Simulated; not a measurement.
## Collinear magnetic orders of GdAl3Pd2

Aim: find out whether GdAl3Pd2 carries moments, and which collinear order costs least.

Program: an electronic-structure code. Level of theory: PBEsol with U = 6 eV on Gd f; plane-wave spin-polarised DFT, collinear, default PAW files, self-consistent single point. Results are calculated unless marked as measured.

Report form: the programs' logs are mostly left out.

In doubt: couplings from runs with rigid moments are approximate, which bears on exchange couplings and what follows from them.

### 1. The starting structure

Symmetry: P6/mmm, No. 191, hexagonal system. Conventional cell: a = 5.392 Å, b = 5.392 Å, c = 4.194 Å, α = 90.00°, β = 90.00°, γ = 120.00°. Nearest to Gd lie 6 Pd at 3.11 Å and 12 Al at 3.42 Å. Al has 4 Pd at 2.61 Å and 4 Al at 2.70 Å and 4 Gd at 3.42 Å nearest. Nearest to Pd lie 6 Al at 2.61 Å and 3 Gd at 3.11 Å and 3 Pd at 3.11 Å. Farther neighbours are not listed.

### 2. Order 1, typed as ferro +

The first start has every moment pointing the same way.

Input file input.yaml:

```yaml
crystal:
  lattice:
    - [5.3924, 0.0, 0.0]
    - [-2.6962, 4.6699553874, 0.0]
    - [0.0, 0.0, 4.1941]
  atoms:
    - { symbol: Gd, position: [0.0, 0.0, 0.0], spin: 7.0 }
    - { symbol: Al, position: [0.5, 0.0, 0.5] }
    - { symbol: Al, position: [0.5, 0.5, 0.5] }
    - { symbol: Al, position: [0.0, 0.5, 0.5] }
    - { symbol: Pd, position: [0.3333333333, 0.6666666667, 0.0] }
    - { symbol: Pd, position: [0.6666666667, 0.3333333333, 0.0] }
magnetization:
  spin_polarized: true
kpoints:
  mp_grid: { grid: [10, 10, 10] }
hamiltonian:
  xc: pbesol
  hubbard:
    sites: [{ species: Gd, l: f, u_eff: 6.0 }]
    projectors: ortho-atomic
scf:
  occupations: { method: fermi_dirac, width: 0.15 }
  lower_state_search: "off"
checkpoint:
  write: ground.run
  compress: false
  write_wavefunctions: false
  write_every: 100000
```

Run with:

```
$ dft run input.yaml --threads 4 --pin off --max-ram 8192MiB --backend cpu --events-out ev --progress --plain --runs-dir out
```

Wall time 55 s (4 threads of Arm Neoverse V1, shared host); peak memory 0.93 GiB; 3.3 min of CPU time.

Site moment by atom:

```csv
atom,site moment (μB)
Gd1,7.09
Al2,-0.01
Al3,-0.01
Al4,-0.01
Pd5,-0.01
Pd6,-0.01
```

The run ends ferromagnetic, with moments up to 7.09 μB.

### 3. Run 2 (antiferro q=(0,1/2,1/2) +−)

Wavevectors q are in fractions of the reciprocal vectors of the first cell as typed.

Opposed moments come next; the k mesh has the same density, so that energies compare.

This order needs a doubled cell of 12 atoms.

input.yaml, the sections that differ from step 2:

```yaml
crystal:
  lattice:
    - [5.3924, 0.0, 0.0]
    - [-5.3924, 9.3399107748, 0.0]
    - [-2.6962, 4.6699553874, 4.1941]
  atoms:
    - { symbol: Gd, position: [0.0, 0.0, 0.0], spin: 7.0 }
    - { symbol: Gd, position: [0.0, 0.5, 0.0], spin: -7.0 }
    - { symbol: Al, position: [0.5, 0.75, 0.5] }
    - { symbol: Al, position: [0.5, 0.25, 0.5] }
    - { symbol: Al, position: [0.5, 0.0, 0.5] }
    - { symbol: Al, position: [0.5, 0.5, 0.5] }
    - { symbol: Al, position: [0.0, 0.0, 0.5] }
    - { symbol: Al, position: [0.0, 0.5, 0.5] }
    - { symbol: Pd, position: [0.3333333333, 0.3333333334, 0.0] }
    - { symbol: Pd, position: [0.3333333333, 0.8333333333, 0.0] }
    - { symbol: Pd, position: [0.6666666667, 0.1666666666, 0.0] }
    - { symbol: Pd, position: [0.6666666667, 0.6666666666, 0.0] }
kpoints:
  mp_grid: { grid: [10, 5, 10] }
# magnetization, hamiltonian, scf, checkpoint: as in step 2
```

The job ended after 4.2 min (4 threads; peak memory 2.9 GiB; 15 min of CPU time).

Site moment by atom:

```csv
atom,site moment (μB)
Gd1,7.10
Gd2,-7.10
Al3,0.00
Al4,0.00
Al5,0.00
Al6,0.00
Al7,0.00
Al8,0.00
Pd9,0.00
Pd10,0.00
Pd11,0.00
Pd12,0.00
```

The run ends antiferromagnetic, with moments up to 7.10 μB, 0.585 meV an atom below the first run in free energy.

### 4. Start 3: antiferro q=(0,0,1/2) +−

The density is converged from the given moments; the state reached depends on that start.

This order needs a doubled cell of 12 atoms.

This run holds the same structure in another cell (b 10.785 → 5.392 Å, c 6.831 → 8.388 Å, α 37.9 → 90.0°, β 113.2 → 90.0°).

input.yaml, the sections that differ from step 3:

```yaml
crystal:
  lattice:
    - [5.3924, 0.0, 0.0]
    - [-2.6962, 4.6699553874, 0.0]
    - [0.0, 0.0, 8.3882]
  atoms:
    - { symbol: Gd, position: [0.0, 0.0, 0.0], spin: 7.0 }
    - { symbol: Gd, position: [0.0, 0.0, 0.5], spin: -7.0 }
    - { symbol: Al, position: [0.5, 0.0, 0.25] }
    - { symbol: Al, position: [0.5, 0.0, 0.75] }
    - { symbol: Al, position: [0.5, 0.5, 0.25] }
    - { symbol: Al, position: [0.5, 0.5, 0.75] }
    - { symbol: Al, position: [0.0, 0.5, 0.25] }
    - { symbol: Al, position: [0.0, 0.5, 0.75] }
    - { symbol: Pd, position: [0.3333333333, 0.6666666667, 0.0] }
    - { symbol: Pd, position: [0.3333333333, 0.6666666667, 0.5] }
    - { symbol: Pd, position: [0.6666666667, 0.3333333333, 0.0] }
    - { symbol: Pd, position: [0.6666666667, 0.3333333333, 0.5] }
kpoints:
  mp_grid: { grid: [10, 10, 5] }
# magnetization, hamiltonian, scf, checkpoint: as in step 3
```

It took 53 s on 4 threads; peak memory 1.6 GiB; 3.5 min of CPU time.

Site moment by atom:

```csv
atom,site moment (μB)
Gd1,7.10
Gd2,-7.10
Al3,0.00
Al4,0.00
Al5,0.00
Al6,0.00
Al7,0.00
Al8,0.00
Pd9,-0.01
Pd10,0.01
Pd11,-0.01
Pd12,0.01
```

The run ends antiferromagnetic, with moments up to 7.10 μB, 0.618 meV an atom below the first run in free energy.

### 5. Start 4: antiferro q=(0,1/2,0) +−

The cell is doubled to 12 atoms to hold this order.

This run holds the same structure in another cell (b 5.392 → 10.785 Å, c 8.388 → 4.194 Å).

input.yaml, the sections that differ from step 4:

```yaml
crystal:
  lattice:
    - [5.3924, 0.0, 0.0]
    - [-5.3924, 9.3399107748, 0.0]
    - [0.0, 0.0, 4.1941]
  atoms:
    - { symbol: Gd, position: [0.0, 0.0, 0.0], spin: 7.0 }
    - { symbol: Gd, position: [0.0, 0.5, 0.0], spin: -7.0 }
    - { symbol: Al, position: [0.5, 0.0, 0.5] }
    - { symbol: Al, position: [0.5, 0.5, 0.5] }
    - { symbol: Al, position: [0.5, 0.25, 0.5] }
    - { symbol: Al, position: [0.5, 0.75, 0.5] }
    - { symbol: Al, position: [0.0, 0.25, 0.5] }
    - { symbol: Al, position: [0.0, 0.75, 0.5] }
    - { symbol: Pd, position: [0.3333333333, 0.3333333334, 0.0] }
    - { symbol: Pd, position: [0.3333333333, 0.8333333333, 0.0] }
    - { symbol: Pd, position: [0.6666666667, 0.1666666666, 0.0] }
    - { symbol: Pd, position: [0.6666666667, 0.6666666666, 0.0] }
kpoints:
  mp_grid: { grid: [10, 5, 10] }
# magnetization, hamiltonian, scf, checkpoint: as in step 4
```

Run time: 4.1 min. Hardware: 4 threads; peak memory 3.2 GiB; 16 min of CPU time.

The run ends antiferromagnetic, with moments up to 7.10 μB, 0.653 meV an atom below the first run in free energy.

### 6. Ranking

Lowest of the starts tried; no proof of the ground state. Ranking, by row:

```csv
typed order,final state,order kept,energy over the lowest (meV an atom),energy (meV a magnetic atom),largest moment (μB),net moment (μB a cell),atoms
"antiferro q=(0,1/2,0) +-",antiferromagnetic,yes,0,0,7.105,0,12
"antiferro q=(0,0,1/2) +-",antiferromagnetic,yes,0.035,0.208,7.101,0,12
"antiferro q=(0,1/2,1/2) +-",antiferromagnetic,yes,0.068,0.406,7.102,0,12
ferro +,ferromagnetic,yes,0.653,3.916,7.092,7.193,6
```

### 7. Check by the couplings

Couplings from a run on the lowest state (rigid moments), the nearest shells, then any above a tenth of the largest J:

```csv
pair,distance (Å),mean J (meV),range within the shell (meV)
Gd–Gd,4.19,-0.0527,0
Gd–Gd,5.39,-0.273,0.0059
Gd–Gd,6.83,-0.141,0
Gd–Gd,8.39,-0.0326,0
Gd–Gd,9.34,0.0666,0
Gd–Gd,9.97,0.00211,0
Gd–Gd,10.24,0.0281,0
```

With E = −Σ J e·e over ordered pairs, summed pair by pair out to 10.78 Å, the orders cost (meV a magnetic atom):

```csv
typed order,self-consistent,from the couplings
"antiferro q=(0,1/2,0) +-",0.0,0.0
"antiferro q=(0,0,1/2) +-",0.2,0.5
"antiferro q=(0,1/2,1/2) +-",0.4,0.7
ferro +,3.9,3.5
```

### 8. Outcome

| Quantity | Value |
| --- | --- |
| lowest state found | antiferromagnetic (typed antiferro q=(0,1/2,0) +−) |
| largest site moment in that state | 7.10 μB |
| net moment a cell in that state | 0 μB |
| next state | antiferromagnetic, 0.208 meV a magnetic atom higher |

What this shows: Of the runs that finished, the antiferromagnetic state from the start «antiferro q=(0,1/2,0) +−» lies lowest, with moments up to 7.10 μB, 0.21 meV a magnetic atom below the next, another antiferromagnetic state. The two lowest states lie so close that the mesh, the functional or spin–orbit coupling could swap them. The moments on Gd change by no more than 1 % between the orders, so they keep their size. A coupling run on the lowest state with moments reads a negative rotation (-2.2 meV a cell at q = (0.30, -0.40, 0.00) of its cell, a point of a coarse mesh), so another order, collinear or not, may lie lower; for orders in the ranking the self-consistent energies outweigh this reading. The couplings rank the orders as the self-consistent runs do; the largest miss is 0.454 meV, on an order at 3.92 meV. These are free energies at a smearing of 0.15 eV; extrapolated to zero width the step to the next state is 0.393 meV a magnetic atom.

To bear in mind: Only free energies at a smearing of 0.15 eV are compared; with states at the Fermi level the differences shift at zero width. Only 4 distinct end states were reached, which is no proof of the ground state: further patterns and wavevectors are not in the ranking. The cell is a database entry; whether it is the phase that this substance takes at low temperature was not checked, so the results belong to this structure alone. The program's own search for lower states was off in the run that this rests on. The 4f shell is half filled, so it carries no orbital moment to first order.

[Logs and program files are shortened in this print: banners, set-up blocks, solver, clock and traceback lines can be left out without a mark of their own.]

[Logs are printed without paths, hosts, clocks, repeated set-up lines and the standing remarks that a program may print on its own settings, such as how far it seeks lower states.]

[Hosts, paths, dates, database ids (printed as entryN), source tags and the programs' standing remarks are cut or masked in the printed files.]

[Where a cell is said to come from a database of computed structures, the database is the Materials Project.]
